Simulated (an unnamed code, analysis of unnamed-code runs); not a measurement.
# Migration in GeP2O7 (P-1): V_O hop (2.5 Å), charge 0

How high is the barrier when O changes place in GeP2O7 (P-1)? The case: V_O hop (2.5 Å), charge 0, in a cell of 40 host atoms with 1 O taken out.

Program: the unnamed code. Level of theory: plane-wave PAW DFT, PBEsol; nudged elastic band between two relaxed defect structures. Results are calculated unless marked as measured.

### Step 1. The starting structure

The cell holds 39 atoms: 4 Ge, 8 P and 27 O. Cell: a = 7.146 Å, b = 9.188 Å, c = 7.790 Å, α = 89.8°, β = 93.4°, γ = 68.7°. It derives from GeP2O7 (space group P-1). Nearest the centre at fractional (0.195, 0.657, 0.352): P9 at 0.93 Å, O30 at 1.25 Å, O13 at 2.14 Å, O38 at 2.21 Å, O19 at 2.51 Å, Ge1 at 2.64 Å, O22 at 2.71 Å, P6 at 2.82 Å.

The cell's shortest repeat is 7.1 Å.

### Step 2. Relaxation of the start point, charge 0

The ends come first: from an unrelaxed start the top is counted from too high an energy, and the barrier comes out too low. Small random displacements break the symmetry of the ideal sites, so that the defect can distort if it gains by it.

Contents of q0.start/input.yaml:

```yaml
crystal:
  lattice:
    - [2.89999916, 6.53141013, -0.00181959]
    - [-6.46768047, 6.52599555, -0.00755786]
    - [-0.38725119, -0.32745987, 7.77378942]
  atoms:
    - { symbol: Ge, position: [0.0, 0.5, 0.5] }
    - { symbol: Ge, position: [0.5, 0.0, 0.5] }
    - { symbol: Ge, position: [0.0, 0.0, 0.0] }
    - { symbol: Ge, position: [0.5, 0.5, 0.0] }
    - { symbol: P, position: [0.07080747, 0.18308716, 0.31068651] }
    - { symbol: P, position: [0.57080747, 0.68308716, 0.31068651] }
    - { symbol: P, position: [0.42919253, 0.31691284, 0.68931349] }
    - { symbol: P, position: [0.92919253, 0.81691284, 0.68931349] }
    - { symbol: P, position: [0.17035596, 0.6907702, 0.23712347] }
    - { symbol: P, position: [0.67035596, 0.1907702, 0.23712347] }
    - { symbol: P, position: [0.32964404, 0.8092298, 0.76287653] }
    - { symbol: P, position: [0.82964404, 0.3092298, 0.76287653] }
    - { symbol: O, position: [0.0706843, 0.86517352, 0.19358767] }
    - { symbol: O, position: [0.5706843, 0.36517352, 0.19358767] }
    - { symbol: O, position: [0.4293157, 0.63482648, 0.80641233] }
    - { symbol: O, position: [0.9293157, 0.13482648, 0.80641233] }
    - { symbol: O, position: [0.22437449, 0.07012841, 0.43941714] }
    - { symbol: O, position: [0.72437449, 0.57012841, 0.43941714] }
    - { symbol: O, position: [0.27562551, 0.42987159, 0.56058286] }
    - { symbol: O, position: [0.77562551, 0.92987159, 0.56058286] }
    - { symbol: O, position: [0.86446522, 0.16811788, 0.36410051] }
    - { symbol: O, position: [0.13553478, 0.83188212, 0.63589949] }
    - { symbol: O, position: [0.63553478, 0.33188212, 0.63589949] }
    - { symbol: O, position: [0.4488472, 0.1464512, 0.67606488] }
    - { symbol: O, position: [0.9488472, 0.6464512, 0.67606488] }
    - { symbol: O, position: [0.0511528, 0.3535488, 0.32393512] }
    - { symbol: O, position: [0.5511528, 0.8535488, 0.32393512] }
    - { symbol: O, position: [0.47333219, 0.85600701, 0.65905972] }
    - { symbol: O, position: [0.97333219, 0.35600701, 0.65905972] }
    - { symbol: O, position: [0.02666781, 0.64399299, 0.34094028] }
    - { symbol: O, position: [0.52666781, 0.14399299, 0.34094028] }
    - { symbol: O, position: [0.40448682, 0.36136238, 0.87815664] }
    - { symbol: O, position: [0.90448682, 0.86136238, 0.87815664] }
    - { symbol: O, position: [0.09551318, 0.13863762, 0.12184336] }
    - { symbol: O, position: [0.59551318, 0.63863762, 0.12184336] }
    - { symbol: O, position: [0.26012336, 0.9080843, 0.92051837] }
    - { symbol: O, position: [0.76012336, 0.4080843, 0.92051837] }
    - { symbol: O, position: [0.23987664, 0.5919157, 0.07948163] }
    - { symbol: O, position: [0.73987664, 0.0919157, 0.07948163] }
basis:
  ecutwfc: 420
  xc_grid: 2
hamiltonian:
  xc: pbesol
kpoints:
  mp_grid: { grid: [1, 1, 1] }
scf:
  occupations: { method: fixed }
  max_iter: 100
output:
  forces: true
relax:
  f_tol: 0.02
  max_steps: 70
  random_displacement: { amplitude: 0.03, seed: 1057 }
```

The run is started by

```sh
> dft run input.yaml --threads 4 --pin off --max-ram 7536MiB --backend cpu --events-out ev --progress --plain --runs-dir out
```

Numbers of over 12 decimals in the logs are rounded to 6 here.

The log of the run:

```text
[... repeated set-up lines and file paths are left out, and long positions are rounded to six places ...]
The last accepted step is kept in <dir> (removed where the run ends without a failure and the disk answers)
Engine: dft, aarch64-unknown-linux-gnu
Pseudopotentials: kind: paw
Pseudopotential: Ge, paw, valence charge 14, recommended cutoff 420 eV (normal), Ge.paw
Pseudopotential: P, paw, valence charge 5, recommended cutoff 420 eV (normal), P.paw
Pseudopotential: O, paw, valence charge 6, recommended cutoff 420 eV (normal), O.paw
Functional definition: PBEsol
  exchange = pbesol_x
  correlation = pbesol_c
Crystal: 39 atoms, lattice volume = 475.514 Å³
Basis set: ecut = 420 eV, 9261 PW (Γ), exchange–correlation on 96×128×108 points (8 copies of the dense FFT grid, shifted against one another)
Bands: 168, of which v1, the nominal top of the filled ones, is band 129 counted from 1 (128 counted from 0)
Symmetry: 1 space group operations
k-points: 1
Non-local potential: Ge, projectors of the file, l = 0: 2, l = 1: 2, l = 2: 3, l = 3: 1
Non-local potential: P, projectors of the file, l = 0: 2, l = 1: 2, l = 2: 2
Non-local potential: O, projectors of the file, l = 0: 2, l = 1: 2, l = 2: 1
PAW form: soft (Blöchl's): semilocal exchange-correlation on the pseudo side does not see the compensation charge
PAW frozen core: Ge, regenerated for the run's functional, and the local potential with it (the file was generated under x = pbe(κ = 0.804, μ = 0.219515), c = pbe(β = 0.066725))
PAW frozen core: P, regenerated for the run's functional, and the local potential with it (the file was generated under x = pbe(κ = 0.804, μ = 0.219515), c = pbe(β = 0.066725))
PAW frozen core: O, regenerated for the run's functional, and the local potential with it (the file was generated under x = pbe(κ = 0.804, μ = 0.219515), c = pbe(β = 0.066725))
PAW one-centre angular grid: Ge, 590 points (default); XC on 64 Gauss nodes
PAW one-centre angular grid: P, 110 points (default); XC on 64 Gauss nodes
PAW one-centre angular grid: O, 110 points (default); XC on 64 Gauss nodes
Initial density: superposition of atomic densities (neutral atoms: chi_scale 0, normalization atom), corrected by the library's trained network
Initial wavefunctions: pseudopotential atomic-orbital guess
Functional: x = pbesol(κ = 0.804, μ = 0.123457), c = pbesol(β = 0.046)
SCF iter   1: F=—  HF=-38085.855490 eV  |F-HF|=—  |Δ(HF+E_count)|=         —  Δρ=1.26e-2  dr2=6.57e-1  ethr=1.77e-3  ⟨swp⟩=6.0  Hψ=614  notcnv=0  defer=36
preconditioner: auto → Resta (q_TF=auto, 2.464 Å⁻¹)  ε∞=3.1  [insulator: Δε(μ)=3.182 eV  Ē_g=19.043 eV  n_scr=120 (ndim 8)  ℏωp=27.4 eV  f_vac=0.166  ε∞_Penn≈3.1]
SCF iter   2: F=—  HF=-38085.670263 eV  |F-HF|=—  |Δ(HF+E_count)|=   1.85e-1  Δρ=2.56e-3  dr2=3.26e-2  ethr=2.55e-4  ⟨swp⟩=3.0  Hψ=259  notcnv=0  defer=37
SCF iter   3: F=—  HF=-38085.665793 eV  |F-HF|=—  |Δ(HF+E_count)|=   4.47e-3  Δρ=1.23e-3  dr2=1.02e-2  ethr=1.26e-5  ⟨swp⟩=4.0  Hψ=334  notcnv=0  defer=33
automatic band count: iteration 3 solves 164 bands in place of 168: the levels show a gap, and the empty bands left out lie too high to hold charge; the band table lists the bands solved (type scf.n_extra_bands for more)
SCF iter   4: F=—  HF=-38085.664715 eV  |F-HF|=—  |Δ(HF+E_count)|=   1.08e-3  Δρ=5.55e-4  dr2=1.42e-3  ethr=3.94e-6  ⟨swp⟩=3.0  Hψ=217  notcnv=0  defer=33
SCF iter   5: F=—  HF=-38085.665578 eV  |F-HF|=—  |Δ(HF+E_count)|=   8.64e-4  Δρ=1.84e-4  dr2=1.74e-4  ethr=5.50e-7  ⟨swp⟩=2.0  Hψ=289  notcnv=0  defer=33
SCF iter   6: F=—  HF=-38085.665632 eV  |F-HF|=—  |Δ(HF+E_count)|=   5.33e-5  Δρ=8.71e-5  dr2=3.46e-5  ethr=6.76e-8  ⟨swp⟩=4.0  Hψ=343  notcnv=0  defer=33
SCF iter   7: F=-38085.665641 eV  HF=-38085.665637 eV  |F-HF|=3.98e-6  |Δ(HF+E_count)|=   4.81e-6  Δρ=2.79e-5  dr2=4.22e-6  ethr=3.88e-9  ⟨swp⟩=5.0  Hψ=540  notcnv=0
SCF 1 converged in 7 iterations: F = -38085.665641 eV  dr2 = 4.22e-6
  greatest PAW one-centre occupation: 0.999 electrons in one spin orbital (limit 2), on the Ge atom at site 3 (counted from 0), in its partial waves of l = 2
relax step   1: F+E_penalty+E_count = -38085.66564062 eV  Δ(F+E_penalty+E_count) = +0.000e0 eV  max|allowed force component| = 2.984e0 eV/Å  Δτ_max = 0.0000 Å  (7 SCF iters, dr2 threshold 1.00e-5 eV, accepted)
[... the SCF cycles and remarks between the steps are left out from here to the last step ...]
relax step   2: F+E_penalty+E_count = -38086.57302156 eV  Δ(F+E_penalty+E_count) = -9.074e-1 eV  max|allowed force component| = 1.840e0 eV/Å  Δτ_max = 0.1849 Å  (6 SCF iters, dr2 threshold 1.00e-4 eV, accepted)
relax step   3: F+E_penalty+E_count = -38086.85560190 eV  Δ(F+E_penalty+E_count) = -2.826e-1 eV  max|allowed force component| = 4.469e-1 eV/Å  Δτ_max = 0.1093 Å  (6 SCF iters, dr2 threshold 1.00e-4 eV, accepted)
relax step   4: F+E_penalty+E_count = -38086.83406666 eV  Δ(F+E_penalty+E_count) = +2.154e-2 eV  max|allowed force component| = 4.730e-1 eV/Å  Δτ_max = 0.2000 Å  (7 SCF iters, dr2 threshold 1.25e-5 eV, rejected (line search))
relax step   5: F+E_penalty+E_count = -38086.91462368 eV  Δ(F+E_penalty+E_count) = -5.902e-2 eV  max|allowed force component| = 2.213e-1 eV/Å  Δτ_max = 0.0883 Å  (9 SCF iters, accepted)
relax step   6: F+E_penalty+E_count = -38086.92657709 eV  Δ(F+E_penalty+E_count) = -1.195e-2 eV  max|allowed force component| = 1.260e-1 eV/Å  Δτ_max = 0.0412 Å  (6 SCF iters, dr2 threshold 3.06e-6 eV, accepted)
relax step   7: F+E_penalty+E_count = -38086.93052918 eV  Δ(F+E_penalty+E_count) = -3.952e-3 eV  max|allowed force component| = 2.646e-2 eV/Å  Δτ_max = 0.0164 Å  (5 SCF iters, dr2 threshold 3.89e-6 eV, accepted)
SCF iter   1: F=—  HF=-38086.929955 eV  |F-HF|=—  |Δ(HF+E_count)|=         —  Δρ=4.84e-4  dr2=4.28e-4  ethr=2.25e-6  ⟨swp⟩=3.0  Hψ=293  notcnv=0  defer=33
automatic band count: iteration 1 solves 164 bands in place of 168: the levels show a gap, and the empty bands left out lie too high to hold charge; the band table lists the bands solved (type scf.n_extra_bands for more)
SCF iter   2: F=—  HF=-38086.929871 eV  |F-HF|=—  |Δ(HF+E_count)|=   8.40e-5  Δρ=2.53e-4  dr2=1.17e-4  ethr=1.66e-7  ⟨swp⟩=2.0  Hψ=201  notcnv=0  defer=33
SCF iter   3: F=—  HF=-38086.929847 eV  |F-HF|=—  |Δ(HF+E_count)|=   2.41e-5  Δρ=8.10e-5  dr2=2.27e-5  ethr=4.55e-8  ⟨swp⟩=2.0  Hψ=262  notcnv=0  defer=33
SCF iter   4: F=—  HF=-38086.930723 eV  |F-HF|=—  |Δ(HF+E_count)|=   8.76e-4  Δρ=1.60e-5  dr2=7.76e-7  ethr=8.78e-9  ⟨swp⟩=2.0  Hψ=256  notcnv=0  defer=32
SCF iter   5: F=—  HF=-38086.930723 eV  |F-HF|=—  |Δ(HF+E_count)|=   1.66e-7  Δρ=5.17e-6  dr2=1.14e-7  ethr=3.88e-11  ⟨swp⟩=7.0  Hψ=614  notcnv=0
SCF iter   6: F=-38086.930723 eV  HF=-38086.930723 eV  |F-HF|=1.07e-9  |Δ(HF+E_count)|=   1.49e-8  Δρ=2.24e-6  dr2=2.05e-8  ethr=3.88e-11  ⟨swp⟩=5.0  Hψ=535  notcnv=0
SCF 8 converged in 6 iterations: F = -38086.930723 eV  dr2 = 2.05e-8
relax step   8: F+E_penalty+E_count = -38086.93072342 eV  Δ(F+E_penalty+E_count) = -1.942e-4 eV  max|allowed force component| = 1.340e-2 eV/Å  Δτ_max = 0.0045 Å  (6 SCF iters, accepted)
SCF converged after 6 iterations
Free energy (F): -38086.930723 eV
Harris-Foulkes:  -38086.930723 eV  (|F-HF|=1.07e-9)
Internal energy: -38086.930723 eV  (E = F + TS)
E sigma→0 (E₀):  -38086.930723 eV
Fermi energy:    3.669317 eV
--- Per-component energies (eV) ---
  E_band       = -1627.906802
  E_kinetic    = 5848.680468
  E_local      = -26410.745269  (includes V_loc(G=0)·N_el)
  E_nonlocal   = 3266.955307
  E_hartree    = 10649.574267
  E_xc         = -2760.724155
  E_vxc        = -3277.686462  (∫ρ·V_xc dr)
  E_paw        = -16512.754879  (= ΣΔE_a)
  E_vpaw       = -2354.323780  (= ΣTr[D̂ρ^β])
  E_aug_tail   = 0.068880  (compensation charges beyond the density's cutoff)
  E_ewald      = -12172.978628
  E_core_change = 4.993287  (= ΣΔE_core)
  E_smearing   = -0.000000  (= −TS)
  E_closure    = 0.000000  (closes the sum)
  Σ components = -38086.930723   (vs F -38086.930723, Δ=0.00e0)
--- Forces (eV/Å), atoms counted from 1 ---
  atom   1  Ge    -0.00254769     0.00326866     0.00221483
  atom   2  Ge     0.00313373    -0.00118694    -0.00057311
  atom   3  Ge    -0.00501721     0.00320026    -0.00226065
  atom   4  Ge     0.00539568    -0.00121888     0.00087728
  atom   5  P     -0.00148639     0.00428224     0.00211488
  atom   6  P      0.00315515     0.01339775    -0.00237877
  atom   7  P      0.00390918    -0.00424073    -0.00165946
  atom   8  P     -0.00045335    -0.00484366     0.00103418
  atom   9  P     -0.00662599    -0.00945553    -0.00054651
  atom  10  P      0.00088449    -0.00607359     0.00154015
  atom  11  P      0.00401521     0.00434367    -0.00282031
  atom  12  P      0.00349352     0.00056229    -0.00133413
  atom  13  O      0.00666148    -0.00124684     0.00144965
  atom  14  O     -0.00282750     0.00106725     0.00037156
  atom  15  O     -0.00517654     0.00161678    -0.00099848
  atom  16  O      0.00214113     0.00047588     0.00116670
  atom  17  O      0.00278283     0.00022423     0.00201199
  atom  18  O     -0.00275832    -0.00372452    -0.00397786
  atom  19  O     -0.00088945     0.00060060    -0.00053580
  atom  20  O     -0.00148370    -0.00164475    -0.00091151
  atom  21  O     -0.00023825     0.00248371    -0.00104187
  atom  22  O      0.00080294     0.00073638     0.00107522
  atom  23  O     -0.00202069    -0.00017776    -0.00003814
  atom  24  O     -0.00052509     0.00237339     0.00054893
  atom  25  O      0.00247367     0.00083538    -0.00112480
  atom  26  O     -0.00194348     0.00023069     0.00004195
  atom  27  O     -0.00015515    -0.00367375     0.00342665
  atom  28  O     -0.00182113    -0.00262650     0.00157649
  atom  29  O      0.00152726    -0.00024913    -0.00248985
  atom  30  O      0.00128019     0.00037259    -0.00205090
  atom  31  O     -0.00216157     0.00271809    -0.00045075
  atom  32  O     -0.00118985     0.00145868     0.00284730
  atom  33  O     -0.00023089     0.00325156     0.00171672
  atom  34  O      0.00068730    -0.00294360    -0.00332824
  atom  35  O     -0.00063894    -0.00476910    -0.00054540
  atom  36  O      0.00039678    -0.00233660     0.00036691
  atom  37  O     -0.00383585    -0.00151243     0.00237828
  atom  38  O      0.00015666     0.00367338     0.00298713
  atom  39  O      0.00114429     0.00075221    -0.00070191
  max |Σ_I F_I| component: 2.16e-5 eV/Å
--- Relaxed structure (8 steps of the walk, 7 accepted, 0 SCFs on fresh bases) ---
  F+E_penalty+E_count = -38086.93072342 eV   max|allowed force component| = 1.340e-2 eV/Å
  atoms:
    - { symbol: Ge, position: [-0.003684, 0.503960, 0.498250] }
    - { symbol: Ge, position: [0.496574, -0.000456, 0.499133] }
    - { symbol: Ge, position: [0.005650, -0.000548, 0.001441] }
    - { symbol: Ge, position: [0.499929, 0.498401, -0.001892] }
    - { symbol: P, position: [0.067311, 0.187671, 0.312998] }
    - { symbol: P, position: [0.543788, 0.685001, 0.305370] }
    - { symbol: P, position: [0.429720, 0.313835, 0.689470] }
    - { symbol: P, position: [0.928596, 0.817426, 0.686133] }
    - { symbol: P, position: [0.203499, 0.687749, 0.245834] }
    - { symbol: P, position: [0.673648, 0.186932, 0.237711] }
    - { symbol: P, position: [0.327368, 0.809838, 0.760637] }
    - { symbol: P, position: [0.827311, 0.311323, 0.761675] }
    - { symbol: O, position: [0.098603, 0.861688, 0.195209] }
    - { symbol: O, position: [0.579593, 0.360717, 0.191495] }
    - { symbol: O, position: [0.417126, 0.635691, 0.805123] }
    - { symbol: O, position: [0.925982, 0.137972, 0.808907] }
    - { symbol: O, position: [0.219372, 0.082177, 0.448464] }
    - { symbol: O, position: [0.707796, 0.579613, 0.435116] }
    - { symbol: O, position: [0.274898, 0.423663, 0.559402] }
    - { symbol: O, position: [0.774176, 0.925935, 0.553422] }
    - { symbol: O, position: [0.864860, 0.166442, 0.366544] }
    - { symbol: O, position: [0.134726, 0.832963, 0.630989] }
    - { symbol: O, position: [0.633858, 0.332189, 0.635560] }
    - { symbol: O, position: [0.458401, 0.141474, 0.677620] }
    - { symbol: O, position: [0.948074, 0.646274, 0.675740] }
    - { symbol: O, position: [0.036852, 0.361382, 0.321285] }
    - { symbol: O, position: [0.518823, 0.857693, 0.322138] }
    - { symbol: O, position: [0.475526, 0.853534, 0.660036] }
    - { symbol: O, position: [0.969777, 0.359497, 0.658502] }
    - { symbol: O, position: [0.058247, 0.646265, 0.357893] }
    - { symbol: O, position: [0.525405, 0.140570, 0.335417] }
    - { symbol: O, position: [0.405302, 0.358300, 0.878412] }
    - { symbol: O, position: [0.908140, 0.861900, 0.875370] }
    - { symbol: O, position: [0.096670, 0.141048, 0.125134] }
    - { symbol: O, position: [0.590409, 0.640912, 0.117184] }
    - { symbol: O, position: [0.260024, 0.913684, 0.914926] }
    - { symbol: O, position: [0.757181, 0.413190, 0.917195] }
    - { symbol: O, position: [0.247800, 0.583140, 0.087504] }
    - { symbol: O, position: [0.748467, 0.082928, 0.084237] }
```

Wall time 12 s (4 threads of Arm Neoverse V2, shared host); peak memory 0.55 GiB.

The steps of the relaxation:

| step | energy less that of the first step (eV) | largest force component (eV/Å) |
| --- | --- | --- |
| 1 | 0.0000 | 2.9840 |
| 2 | -0.9074 | 1.8399 |
| 3 | -1.1900 | 0.4469 |
| 4 | -1.1684 | 0.4730 |
| 5 | -1.2490 | 0.2213 |
| 6 | -1.2609 | 0.1260 |
| 7 | -1.2649 | 0.0265 |
| 8 | -1.2651 | 0.0134 |

Relaxation step 4 was tried and not accepted.

The atoms that moved most (Å, from the sites as typed, ahead of the random displacement, the mean shift of all atoms taken out):

| atom | dx | dy | dz | length |
| --- | --- | --- | --- | --- |
| O30 | 0.072 | 0.214 | 0.132 | 0.261 |
| P9 | 0.114 | 0.192 | 0.068 | 0.233 |
| O27 | -0.118 | -0.185 | -0.014 | 0.220 |
| P6 | -0.087 | -0.164 | -0.041 | 0.190 |
| O13 | 0.105 | 0.157 | 0.013 | 0.189 |
| O17 | -0.094 | 0.041 | 0.070 | 0.125 |
| O18 | -0.106 | -0.047 | -0.033 | 0.121 |
| O26 | -0.089 | -0.043 | -0.021 | 0.101 |

The relaxed structure:

```xyz
39
Lattice="2.9000 6.5314 -0.0018 -6.4677 6.5260 -0.0076 -0.3873 -0.3275 7.7738" Properties=species:S:1:pos:R:3 pbc="T T T"
Ge   -3.4631    3.1016    3.8695
Ge    1.2497    3.0769    3.8793
Ge    0.0194    0.0329    0.0112
Ge   -1.7730    6.5184   -0.0194
P    -1.1398    1.5619    2.4316
P    -2.9716    7.9220    2.3677
P    -1.0506    4.6290    5.3566
P    -2.8596   11.1749    5.3260
P    -3.9532    5.7369    1.9055
P     0.6525    5.5419    1.8453
P    -4.5830    7.1741    5.9063
P     0.0907    7.1858    5.9172
O    -5.3628    6.2035    1.5108
O    -0.7263    6.0769    1.4849
O    -3.2136    6.6093    6.2533
O     1.4797    6.6835    6.2855
O    -0.0690    1.8222    3.4852
O    -1.8646    8.2630    3.3768
O    -2.1595    4.3771    4.3450
O    -3.9579   10.9179    4.2938
O     1.2897    6.6149    2.8466
O    -5.2410    6.1092    4.8986
O    -0.5564    6.0997    4.9370
O     0.1519    3.6954    5.2658
O    -1.6922   10.1886    5.2464
O    -2.3549    2.4939    2.4948
O    -4.1674    8.8805    2.4968
O    -4.3970    8.4599    5.1237
O     0.2322    8.4645    5.1146
O    -4.1495    4.4808    2.7772
O     0.4846    4.2392    2.6054
O    -1.4822    4.6978    6.8251
O    -3.2799   11.2695    6.7968
O    -0.6804    1.5109    0.9715
O    -2.4784    8.0004    0.9050
O    -5.5097    7.3614    7.1051
O    -0.8317    7.3416    7.1256
O    -3.0868    5.3954    0.6754
O     1.6016    5.4021    0.6529
```

Neighbours of O30 at the end:

| atom | distance (Å) |
| --- | --- |
| P9 | 1.541 |
| Ge1 | 1.888 |
| O13 | 2.458 |
| O38 | 2.527 |
| O19 | 2.535 |
| O25 | 2.642 |
| O26 | 2.692 |
| O18 | 2.881 |
| O22 | 2.889 |

Among the atoms that came to bonding distance: P6–P9 2.44 Å (from 2.86).

Numbers from this step:

```yaml
free_energy: -38086.9307 eV
largest_move_from_the_ideal_geometry_of_this_structure_a_common_shift_of_the_far_atoms_taken_out: 0.2645 Å
```

The relaxation gained 1.265 eV and ended with a largest force component of 0.013 eV/Å.

(Part 1 of 5 ends here.)

[Logs are printed without paths, hosts, clocks, repeated set-up lines and the standing remarks that a program may print on its own settings, such as how far it seeks lower states.]

[Hosts, paths, dates, database ids (printed as entryN), source tags and the programs' standing remarks are cut or masked in the printed files.]
